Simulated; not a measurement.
# Screening in KNbO3 (P4mm), part 2 of 2

Wanted: ε∞ of KNbO3 (P4mm) from perturbation theory, a sum over states and the RPA step of G0W0, with cost.

Linear response on LDA, plane waves, PAW. Known limits of the many-body steps: not at the basis limit; no spin-orbit coupling; coarse k mesh.

So far. Step 2 (Response to a homogeneous field): One over ε∞ averages 0.18, somewhat under the quarter of exact exchange in PBE0. Step 3 (Independent-particle spectrum): The sum gives ε∞ = 6.35 and 5.61 without local fields.

## (3) Independent-particle spectrum (continued)

Level of this step: independent-particle optics on LDA, plane waves, PAW.

Independent particles, no local fields, Gaussian width 0.2 eV. The ε₂ by photon energy; read off at these points:

```csv
photon energy (eV),xx=yy,zz
1.50,0,0
2.00,0.00940,0
2.50,2.33,4.7e-4
3.00,3.07,0.0757
3.50,7.12,1.87
4.00,7.43,6.19
4.50,7.80,8.06
5.00,8.90,9.06
5.20,7.75,9.75
5.50,3.62,6.14
6.00,0.939,1.75
6.50,1.26,1.17
7.00,1.79,3.29
7.50,2.63,3.54
8.00,4.28,5.53
8.10,4.61,5.82
8.20,4.68,5.75
8.50,3.83,4.32
9.00,3.81,4.02
9.50,3.82,3.70
10.00,3.30,3.74
10.50,2.58,2.78
11.00,2.11,2.18
11.50,1.83,1.83
12.00,2.17,1.95
12.50,1.86,1.72
13.00,1.93,2.27
13.50,1.90,1.83
14.00,1.37,1.26
14.50,1.11,1.25
15.00,0.995,0.986
15.50,0.952,0.883
16.00,1.06,1.07
16.50,1.09,1.08
17.00,1.19,1.09
17.50,1.28,1.24
18.00,1.27,1.15
18.50,1.36,1.11
19.00,1.81,1.67
19.50,2.65,2.32
20.00,2.98,3.10
20.30,3.01,3.17
20.50,2.94,2.94
21.00,2.03,1.98
21.50,4.09,3.86
21.60,4.34,4.10
22.00,2.59,2.77
22.50,1.38,1.45
23.00,1.07,1.21
23.50,1.13,1.18
24.00,1.02,0.913
24.50,0.921,0.861
25.00,0.808,0.750
```

The loss function has structure finer than the step of the table below, so its rows give means over 1 eV, whole bins alone (the curve runs from 0 to 25 eV). Peaks (eV: height): xx=yy 6.0: 0.985, 14.5: 0.733, 20.8: 0.459; zz 6.0: 0.565, 11.3: 0.555, 14.0: 0.753, 15.0: 0.845, 20.8: 0.480.

Independent particles, no local fields, Gaussian width 0.2 eV. Table of loss function by photon energy; means over each step:

```csv
photon energy (eV),xx=yy,zz
1,0,0
2,0.00421,1.3e-6
3,0.0363,0.00441
4,0.0831,0.0453
5,0.122,0.0961
6,0.432,0.314
7,0.143,0.128
8,0.155,0.151
9,0.226,0.236
10,0.306,0.280
11,0.447,0.463
12,0.426,0.479
13,0.450,0.444
14,0.636,0.653
15,0.575,0.645
16,0.381,0.429
17,0.326,0.361
18,0.293,0.320
19,0.227,0.223
20,0.278,0.264
21,0.335,0.345
22,0.301,0.302
23,0.709,0.673
24,0.907,0.931
```

## (4) RPA screening from the G0W0 run

Now the one-shot GW correction: screening in the RPA, then the self-energy of the levels asked for.

This step: G0W0 on LDA, plane waves, PAW.

input.yaml reads:

```yaml
crystal:
  lattice:
    - [3.996, 0.0, 0.0]
    - [0.0, 3.996, 0.0]
    - [0.0, 0.0, 4.063]
  atoms:
    - { symbol: K, position: [0.0, 0.0, 0.018] }
    - { symbol: Nb, position: [0.5, 0.5, 0.5] }
    - { symbol: O, position: [0.5, 0.5, 0.044] }
    - { symbol: O, position: [0.5, 0.0, 0.54] }
    - { symbol: O, position: [0.0, 0.5, 0.54] }
kpoints:
  mp_grid: { grid: [4, 4, 4] }
hamiltonian:
  xc: lda
scf:
  occupations: { method: fixed }
gw:
  n_empty_bands: 513
  ecut_chi: 230.0
  qp_bands: [v2, c2]
  qp_kpoints: band_edges
  screening: { model: contour_deformation }
```

Launch:

```bash
dft run input.yaml --threads 2 --pin off --max-ram 92160MiB --backend cuda --events-out ev --progress --plain --runs-dir out --devices 1 --max-vram 13GiB  # rebuilt from the run's record
```

Numbers of over 12 decimals in the logs are rounded to 6 here.

The program printed:

```text
GPUs: using 1 of 1 available (devices: 1).
[...]
GPU FFT provider: cuFFT
GPU libraries: cuBLAS 13.8.2, cuFFT 12.4.0, cuSOLVER 12.3.4
Crystal: 5 atoms, lattice volume = 64.878 Å³
Basis set: ecut = 420 eV, 1277 PW (Γ)
Bands: 25, of which v1, the nominal top of the filled ones, is band 20 counted from 1 (19 counted from 0)
Symmetry: 8 space group operations
[...]
k-points: 18 of 64 (time reversal used)
[...]
1    22     11.1491   -14.2440    -5.0110   -20.2109  0.7486    12.1240    12.1050  root
[...]
17    19      7.7376   -25.8655     4.3459   -21.0023  0.7106     7.2145     7.2204  root
    17    20      7.9434   -25.9252     4.3736   -21.0734  0.7075     7.4601     7.4652  root
    17    21     13.1706   -14.8364    -6.3457   -22.1718  0.7006    14.1974    14.1604  root
    17    22     13.1706   -14.8364    -6.3457   -22.1718  0.7006    14.1974    14.1604  root
[key lines of the parts left out:]
SCF converged after 8 iterations
Free energy (F): -7610.228302 eV
Fermi energy:    7.943369 eV
```

Elapsed: 25 s, on 1 × NVIDIA H100 80GB HBM3 (shared by 6 runs) with 2 threads of AMD EPYC 7R13 (Zen 3), shared host; peak memory 2.1 GiB.

Numbers from this step:

```
bands summed                                 : 533
RPA ε∞ on this mesh (eigenvalues)            : 5.024, 6.198, 6.198
plane waves in the screening matrix          : 487
G0W0 gap on the mesh                         : 2.896 eV
k of the valence top                         : -0.5, -0.5, -0.5
k of the conduction bottom                   : 0, 0, 0
starting gap on the mesh                     : 1.502 eV
least direct G0W0 gap on the computed points : 3.785 eV
```

The gap on the mesh goes from 1.50 eV to 2.90 eV, a correction of +1.39 eV. Between the two edge states, bare exchange in place of the xc potential would open the gap by 10.87 eV, and correlation takes back 9.48 eV.

Mean over the mesh in bins of 0.25 1/Å. The static inverse dielectric function, diagonal by length of q+G:

```csv
length of q+G (Å⁻¹),"static inverse dielectric function, diagonal"
0.50,0.248
0.77,0.317
1.24,0.439
1.51,0.507
2.03,0.620
2.27,0.666
2.50,0.708
3.00,0.779
3.25,0.808
3.51,0.832
4.00,0.869
4.26,0.884
4.76,0.910
5.01,0.921
5.25,0.930
5.75,0.946
6.00,0.953
6.25,0.960
6.75,0.970
7.00,0.975
7.50,0.982
7.70,0.985
```

## (5) The values together

Times are wall times on 1 × NVIDIA H100 80GB HBM3 (shared by 6 runs) with 2 threads of AMD EPYC 7R13 (Zen 3), shared host, good to a factor of about two.

```csv
method,mesh,"ε∞, low",middle,high,mean,time
perturbation theory (local fields and xc kernel),6×6×6 (response on 512 points),5.00,6.14,6.14,5.76,19 s
sum over states (no local fields),6×6×6,5.61,6.35,6.35,6.10,33 s
"RPA with local fields, on the GW mesh",4×4×4,5.02,6.20,6.20,5.81,25 s
```

## (6) Results

| Item | Value |
| --- | --- |
| perturbation theory (local fields and xc kernel) | 5.00, 6.14, 6.14 |
| sum over states (no local fields) | 5.61, 6.35, 6.35 |
| RPA with local fields, on the GW mesh | 5.02, 6.20, 6.20 |

In words: Mean Born effective charge: K1 1.15, Nb2 8.38, O3 -2.81, O4 -3.36 e. Distinct peaks of the ε₂ (xx=yy) stand at 5.0, 8.2, 20.3 and 21.6 eV; the one at 5 eV is strongest. The most distinct maxima of the loss function (xx=yy) lie at 6.0, 14.5 and 20.8 eV, the highest at 6 eV. The sum without local fields gives 6.10 in the mean against 5.76 by perturbation theory; local fields lower ε∞ and the xc kernel gives part of it back, though the sum also carries the error of its own mesh. The RPA values on the 4×4×4 mesh average 1.01 times those of perturbation theory (means 5.81 and 5.76, which can hide unlike anisotropies). Without the xc kernel RPA should lie a little lower; here the means agree. LDA usually puts the gap too low, which tends to raise ε∞. Ions are clamped, so the lattice part of the static constant is not in these numbers.

[Paths, hosts, dates, memory and timing lines, banners, echoed tables and standing remarks are left out of the program output.]

[Logs are printed without paths, hosts, clocks, repeated set-up lines and the standing remarks that a program may print on its own settings, such as how far it seeks lower states.]

[Runs of the session that timed out or met a known fault of the program may be left out.]

[Cells called generated may have been cut or substituted from an entry of the Crystallography Open Database or the Materials Project.]

[Hosts, paths, dates, database ids (printed as entryN), source tags and the programs' standing remarks are cut or masked in the printed files.]
